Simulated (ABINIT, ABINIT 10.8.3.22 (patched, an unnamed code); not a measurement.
## NaMgF3 (Pm-3m): G0W0 with ABINIT, start to end

How does a plane-wave GW calculation on NaMgF3 (Pm-3m) run from the first input to the gap?

Method: LDA and many-body steps on it, plane waves, in ABINIT 10.8.3.22 (patched build).

Report form: the programs' logs are mostly left out.

### Step 1. Set-up

It takes space group Pm-3m (No. 221, cubic). Conventional cell: a = 3.951 Å, b = 3.951 Å, c = 3.951 Å, α = 90.00°, β = 90.00°, γ = 90.00°. Nearest to Na lie 12 F at 2.79 Å. Nearest to Mg lie 6 F at 1.98 Å. Nearest to F lie 2 Mg at 1.98 Å and 4 Na at 2.79 Å. Farther neighbours and most contacts between anions are not listed.

The cell and positions are those that the Materials Project relaxed with its own functionals (PBE, PBE+U or r2SCAN), kept fixed.

### Step 2. Ground state

This step: ABINIT 10.8.3.22 (patched build); DFT, LDA, plane waves, norm-conserving pseudopotentials.

The ground-state density comes first.

File run.abi:

```
acell 3*1.0 Angstrom
rprim 
  3.950839000000 0.000000000000 0.000000000000
  0.000000000000 3.950839000000 0.000000000000
  0.000000000000 0.000000000000 3.950839000000
ntypat 3
znucl 11 12 9
natom 5
typat 1 2 3 3 3
xred 
  0.000000000000 0.000000000000 0.000000000000
  0.500000000000 0.500000000000 0.500000000000
  0.500000000000 0.500000000000 0.000000000000
  0.500000000000 0.000000000000 0.500000000000
  0.000000000000 0.500000000000 0.500000000000
pp_dirpath "pseudos"
pseudos "Na.upf, Mg.upf, F.upf"
ecut 38
ngkpt 6 6 6
nshiftk 1
shiftk 0 0 0
kptopt 1
chksymbreak 0
nband 26
occopt 1
tolvrs 1e-10
nstep 60
prtwf 0
optforces 0
optstress 0
indata_prefix "in"
outdata_prefix "out"
tmpdata_prefix "tmp"
```

The run is started by

```sh
$ abinit run.abi > log
```

Elapsed: 69 s, on 1 MPI rank of Arm Neoverse V2, shared host; peak memory 0.11 GiB.

This step gave:

```yaml
total_energy: -4869.7006 eV
gap: 5.650 eV
k_of_the_valence_top: 0.5, 0.5, 0.5
k_of_the_conduction_bottom: 0, 0, 0
least_direct_gap: 6.107 eV
```

The gap is indirect, with the least direct gap 0.46 eV higher.

### Step 3. Bands along the symmetry lines

The cheap functional maps the bands first; the places of the edges decide which points the dearer methods must see.

File run.abi:

```
acell 3*1.0 Angstrom
rprim 
  3.950839000000 0.000000000000 0.000000000000
  0.000000000000 3.950839000000 0.000000000000
  0.000000000000 0.000000000000 3.950839000000
ntypat 3
znucl 11 12 9
natom 5
typat 1 2 3 3 3
xred 
  0.000000000000 0.000000000000 0.000000000000
  0.500000000000 0.500000000000 0.500000000000
  0.500000000000 0.500000000000 0.000000000000
  0.500000000000 0.000000000000 0.500000000000
  0.000000000000 0.500000000000 0.500000000000
pp_dirpath "pseudos"
pseudos "Na.upf, Mg.upf, F.upf"
ecut 38
iscf -2
irdden 1
kptopt 0
nkpt 50
kpt 
  0.00000000 0.00000000 0.00000000
  0.00000000 0.06250000 0.00000000
  0.00000000 0.12500000 0.00000000
  0.00000000 0.18750000 0.00000000
  0.00000000 0.25000000 0.00000000
  0.00000000 0.31250000 0.00000000
  0.00000000 0.37500000 0.00000000
  0.00000000 0.43750000 0.00000000
  0.00000000 0.50000000 0.00000000
  0.06250000 0.50000000 0.00000000
  0.12500000 0.50000000 0.00000000
  0.18750000 0.50000000 0.00000000
  0.25000000 0.50000000 0.00000000
  0.31250000 0.50000000 0.00000000
  0.37500000 0.50000000 0.00000000
  0.43750000 0.50000000 0.00000000
  0.50000000 0.50000000 0.00000000
  0.43750000 0.43750000 0.00000000
  0.37500000 0.37500000 0.00000000
  0.31250000 0.31250000 0.00000000
  0.25000000 0.25000000 0.00000000
  0.18750000 0.18750000 0.00000000
  0.12500000 0.12500000 0.00000000
  0.06250000 0.06250000 0.00000000
  0.00000000 0.00000000 0.00000000
  0.06250000 0.06250000 0.06250000
  0.12500000 0.12500000 0.12500000
  0.18750000 0.18750000 0.18750000
  0.25000000 0.25000000 0.25000000
  0.31250000 0.31250000 0.31250000
  0.37500000 0.37500000 0.37500000
  0.43750000 0.43750000 0.43750000
  0.50000000 0.50000000 0.50000000
  0.43750000 0.50000000 0.43750000
  0.37500000 0.50000000 0.37500000
  0.31250000 0.50000000 0.31250000
  0.25000000 0.50000000 0.25000000
  0.18750000 0.50000000 0.18750000
  0.12500000 0.50000000 0.12500000
  0.06250000 0.50000000 0.06250000
  0.00000000 0.50000000 0.00000000
  0.50000000 0.50000000 0.50000000
  0.50000000 0.50000000 0.43750000
  0.50000000 0.50000000 0.37500000
  0.50000000 0.50000000 0.31250000
  0.50000000 0.50000000 0.25000000
  0.50000000 0.50000000 0.18750000
  0.50000000 0.50000000 0.12500000
  0.50000000 0.50000000 0.06250000
  0.50000000 0.50000000 0.00000000
istwfk *1
nband 27
nbdbuf 2
tolwfr 1e-08
nstep 40
prtwf 0
prtvol 0
indata_prefix "in"
outdata_prefix "out"
tmpdata_prefix "tmp"
```

The run is started by

```sh
$ abinit run.abi > log
```

It took 77 s on 1 MPI rank; peak memory 0.16 GiB.

This step gave:

```yaml
gap: 5.650 eV
k_of_the_valence_top: 0.5, 0.5, 0.5
k_of_the_conduction_bottom: 0, 0, 0
least_direct_gap: 6.107 eV
```

The gap is 5.650 eV, as in the run before at this level.

The electronic bands at the labelled points (eV, zero at the top of the highest filled band):

```
    point  band 17  band 18  band 19  band 20  band 21  band 22  band 23  band 24
        Γ    -0.64    -0.46    -0.46    -0.46     5.65    12.90    13.17    13.17
  halfway    -0.80    -0.75    -0.51    -0.51     6.63    11.27    13.62    13.84
        X    -1.04    -0.85    -0.53    -0.53     8.59     8.99    14.46    14.46
  halfway    -1.03    -0.76    -0.74    -0.29     9.07     9.68    12.48    13.91
        M    -1.19    -1.03    -1.03    -0.01    10.16    10.76    10.76    12.65
  halfway    -0.84    -0.72    -0.68    -0.37     7.43    11.64    11.90    14.15
        Γ    -0.64    -0.46    -0.46    -0.46     5.65    12.90    13.17    13.17
  halfway    -1.36    -0.38    -0.38    -0.33     8.08    12.07    12.18    12.18
        R    -1.18     0.00     0.00     0.00     9.97    12.49    12.49    12.49
  halfway    -1.21    -0.42    -0.37    -0.22     9.43    10.24    12.42    13.07
        X    -1.04    -0.85    -0.53    -0.53     8.59     8.99    14.46    14.46
jump to R    -1.18     0.00     0.00     0.00     9.97    12.49    12.49    12.49
  halfway    -1.18    -0.32    -0.32    -0.01    10.08    11.26    11.26    12.59
        M    -1.19    -1.03    -1.03    -0.01    10.16    10.76    10.76    12.65
```

### Step 4. Empty states on the mesh, 2×2×2 mesh, 132 bands

The sums over transitions need many empty states on a uniform mesh; this step solves for them.

File run.abi:

```
acell 3*1.0 Angstrom
rprim 
  3.950839000000 0.000000000000 0.000000000000
  0.000000000000 3.950839000000 0.000000000000
  0.000000000000 0.000000000000 3.950839000000
ntypat 3
znucl 11 12 9
natom 5
typat 1 2 3 3 3
xred 
  0.000000000000 0.000000000000 0.000000000000
  0.500000000000 0.500000000000 0.500000000000
  0.500000000000 0.500000000000 0.000000000000
  0.500000000000 0.000000000000 0.500000000000
  0.000000000000 0.500000000000 0.500000000000
pp_dirpath "pseudos"
pseudos "Na.upf, Mg.upf, F.upf"
ecut 38
ngkpt 2 2 2
nshiftk 1
shiftk 0 0 0
kptopt 1
chksymbreak 0
iscf -2
irdden 1
istwfk *1
nband 132
nbdbuf 12
tolwfr 1e-09
nstep 60
prtvol 0
indata_prefix "in"
outdata_prefix "out"
tmpdata_prefix "tmp"
```

The run is started by

```sh
$ abinit run.abi > log
```

Wall time 54 s (1 MPI rank); peak memory 0.11 GiB.

This step gave:

- gap: 5.650 eV
- k of the valence top: 0.5, 0.5, 0.5
- k of the conduction bottom: 0, 0, 0
- least direct gap: 6.107 eV
- k points computed: 4
- lowest point of the top converged band, above the valence top: 76.8599 eV

On this mesh the gap is 5.650 eV.

### Step 5. Screening, 2×2×2 mesh, 120 bands, screening to 176.9 eV

The RPA dielectric matrix is built and inverted for each q.

This step: RPA screening on LDA, plane waves, norm-conserving pseudopotentials.

Edit run.abi of step 4 so:

```diff
@@ -23,10 +23,11 @@
 chksymbreak 0
-iscf -2
-irdden 1
 istwfk *1
-nband 132
-nbdbuf 12
-tolwfr 1e-09
-nstep 60
-prtvol 0
+occopt 1
+irdwfk 1
+optdriver 3
+nband 120
+ecuteps 6.5
+inclvkb 2
+awtr 1
+symchi 1
 indata_prefix "in"
```

The run is started by

```sh
$ abinit run.abi > log
```

The job ended after 33 s (1 MPI rank; peak memory 0.32 GiB).

This step gave:

| Quantity | Value |
| --- | --- |
| ε∞ with local fields, on this mesh, along the program's q direction | 1.966 |
| the same without local fields | 2.070 |
| plasma frequency | 29.91 eV |
| plane waves in the screening matrix | 341 |

Local fields lower ε∞ by 5 %. On a Γ-centred mesh this coarse the value itself is usually too large, while a short band sum pulls it down.

### Step 6. Self-energy, 2×2×2 mesh, 120 bands, screening to 176.9 eV

The self-energy is evaluated for the states that the input lists, and the levels follow from it, in one-shot runs by the linearised quasiparticle equation.

This step: G0W0 on LDA, plane waves, norm-conserving pseudopotentials.

Edit run.abi of step 5 so:

```diff
@@ -26,8 +26,17 @@
 irdwfk 1
-optdriver 3
+optdriver 4
 nband 120
+gwcalctyp 0
+ecutsigx 38
+symsigma 1
+nkptgw 2
+kptgw 
+  0.5000000000 0.5000000000 0.5000000000
+  0.0000000000 0.0000000000 0.0000000000
+bdgw 
+  18 24
+  18 22
 ecuteps 6.5
-inclvkb 2
-awtr 1
-symchi 1
+irdscr 1
+ppmodel 1
 indata_prefix "in"
```

The run is started by

```sh
$ abinit run.abi > log
```

The job ended after 28 s (1 MPI rank; peak memory 0.35 GiB).

This step gave:

```
G0W0 gap on the points computed              : 9.987 eV
starting gap on the mesh                     : 5.650 eV
k of the valence top                         : 0.5, 0.5, 0.5
k of the conduction bottom                   : 0, 0, 0
Z at the valence top                         : 0.821
Z at the conduction bottom                   : 0.899
least direct G0W0 gap on the computed points : 10.49 eV
```

The gap on the mesh goes from 5.65 eV to 9.99 eV, a correction of +4.34 eV.

Limits: finite bands, cutoff and mesh; coarse k mesh. v1 is the top filled band, c1 the lowest empty one. The levels before and after the correction (eV, zero at the valence-band top of each column):

```
           conduction bottom  valence top
Kohn-Sham               5.65         0.00
     G0W0               9.99         0.00
```

```
                         level  energy (eV)
Kohn-Sham  (0.5 0.5 0.5) v3-v1        0.000
Kohn-Sham     (0.5 0.5 0.5) c1        9.965
Kohn-Sham  (0.5 0.5 0.5) c2-c4       12.489
Kohn-Sham              Γ v3-v1       -0.456
Kohn-Sham                 Γ c1        5.650
Kohn-Sham                 Γ c2       12.896
     G0W0  (0.5 0.5 0.5) v3-v1        0.000
     G0W0     (0.5 0.5 0.5) c1       14.510
     G0W0  (0.5 0.5 0.5) c2-c4       17.294
     G0W0              Γ v3-v1       -0.503
     G0W0                 Γ c1        9.987
     G0W0                 Γ c2       18.049
```

### Step 7. Where the time went

Times are wall times on 1 MPI rank of Arm Neoverse V2, shared host, good to a factor of about two.

```
                          step  time  share  memory (GiB)
                  ground state  69 s   26 %          0.11
bands along the symmetry lines  77 s   30 %          0.16
      empty states on the mesh  54 s   21 %          0.11
                     screening  33 s   13 %          0.32
                   self-energy  28 s   11 %          0.35
```

### Step 8. Summary of results

```json
{"LDA gap": "5.65 eV, indirect", "G0W0 gap on the mesh": "9.99 eV", "GW settings": "2×2×2 mesh, 120 bands, screening to 176.9 eV, Godby-Needs plasmon pole", "known limits": "not at the basis limit; coarse k mesh"}
```

What this shows: G0W0 moves the gap on the mesh from 5.65 eV to 9.99 eV (+4.34 eV), with Z of 0.82 and 0.90 at the edges. Local fields lower the RPA ε∞ on this mesh from 2.07 to 1.97; a Γ-centred mesh this coarse tends to raise both, most where the direct gap is narrow, while a short band sum lowers them. Only 2 of the mesh's irreducible points were corrected, so a valley elsewhere could overtake. Bands and cutoff are finite, so the gap is not at the basis limit. The miss can reach some tenths of an eV and take either sign; the mesh is an error of its own. In the G0W0 run levels were corrected at 2 k points alone, so a gap called «on the mesh» is the least over those, and an edge elsewhere would be missed. The 2×2×2 mesh is coarse for this cell, which bears on the long-range parts of exchange and screening. This is the ideal cubic cell; many perovskites, halides above all, are cubic only on average, and local tilts or off-centring can widen the gap.

[Paths, hosts, dates, memory and timing lines, banners, echoed tables and standing remarks are left out of the program output.]

[Logs are printed without paths, hosts, clocks, repeated set-up lines and the standing remarks that a program may print on its own settings, such as how far it seeks lower states.]

[Runs of the session that timed out or met a known fault of the program may be left out.]

[Hosts, paths, dates, database ids (printed as entryN), source tags and the programs' standing remarks are cut or masked in the printed files.]

[G0W0 gaps are taken among the corrected bands and points alone; a level outside them can change the order at an edge.]

[Where the unnamed code stands beside ABINIT at settings called matched, ABINIT's density can come from a denser mesh and the files from another edition; pairs whose starting gaps differed by over 0.03 eV were left out, so agreement reads better than it is.]
